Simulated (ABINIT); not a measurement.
TlBr (Pm-3m), treated twice.

```cif
data_structure
_symmetry_space_group_name_H-M 'P 1'
_symmetry_Int_Tables_number 1
_cell_length_a 3.9800
_cell_length_b 3.9800
_cell_length_c 3.9800
_cell_angle_alpha 90.000
_cell_angle_beta 90.000
_cell_angle_gamma 90.000
_cell_volume 63.04
loop_
_atom_site_label
_atom_site_type_symbol
_atom_site_fract_x
_atom_site_fract_y
_atom_site_fract_z
_atom_site_occupancy
Tl1 Tl 0.00000 0.00000 0.00000 1
Br2 Br 0.50000 0.50000 0.50000 1
```

The cell and positions come from the Crystallography Open Database and are kept as given unless a step says otherwise. Spin-orbit coupling is left out unless a run names it.

The first (ABINIT, G0W0 on PBE, norm-conserving files, 4×4×4 mesh, 162 bands, screening to 163.3 eV, Godby-Needs plasmon pole) moved the gap on the mesh from 1.86 eV to 3.45 eV.

Q: What gap does the second give (ABINIT, self-consistent COHSEX on PBE, norm-conserving files, 4×4×4 mesh, 162 bands, screening to 163.3 eV, static, carried to self-consistency)?

4.70 eV, that is +1.25 eV from the first. The static self-energy lacks the factor Z, and iterating it weakens the screening, so it overshoots.

The 4×4×4 mesh is coarse for this cell, which bears on the long-range parts of exchange and screening.

Where an edge is built on 6p states of lead, bismuth or thallium, scalar-relativistic gaps usually stand too wide, by a few tenths to over one eV.

Measured cost of this study's runs, whether or not they are used above (ABINIT, PBE, TlBr, 2 atoms, cutoff 34 Ha), all on 4 MPI ranks of Intel Xeon Platinum 8375C at 2.90GHz (Ice Lake), shared host:

| run | k-mesh | bands | screening cutoff | frequencies | runs | wall time |
| --- | --- | --- | --- | --- | --- | --- |
| SCF | 6×6×6 | – | – | – | 1 | 22 s |
| states at fixed density | 4×4×4 | 170 | – | – | 1 | 1.8 min |
| screening | 4×4×4 | 162 | 6 Ha | plasmon pole | 1 | 85 s |
| G0W0 self-energy | 4×4×4 | 162 | 6 Ha | plasmon pole | 1 | 29 s |
| self-consistent COHSEX self-energy, one cycle | 4×4×4 | 162 | 6 Ha | – | 8 | 3.2 to 3.3 min each |
| screening, one cycle | 4×4×4 | 162 | 6 Ha | – | 14 | 14 to 69 s each |

Each time is that of one step. Some steps read the files of earlier runs, which need not all be listed here.

[Paths, hosts, dates, memory and timing lines, banners, echoed tables and standing remarks are left out of the program output.]

[Logs are printed without paths, hosts, clocks, repeated set-up lines and the standing remarks that a program may print on its own settings, such as how far it seeks lower states.]

[Runs of the session that timed out or met a known fault of the program may be left out.]

[Hosts, paths, dates, database ids (printed as entryN), source tags and the programs' standing remarks are cut or masked in the printed files.]

[G0W0 gaps are taken among the corrected bands and points alone; a level outside them can change the order at an edge.]

[Where the unnamed code stands beside ABINIT at settings called matched, ABINIT's density can come from a denser mesh and the files from another edition; pairs whose starting gaps differed by over 0.03 eV were left out, so agreement reads better than it is.]
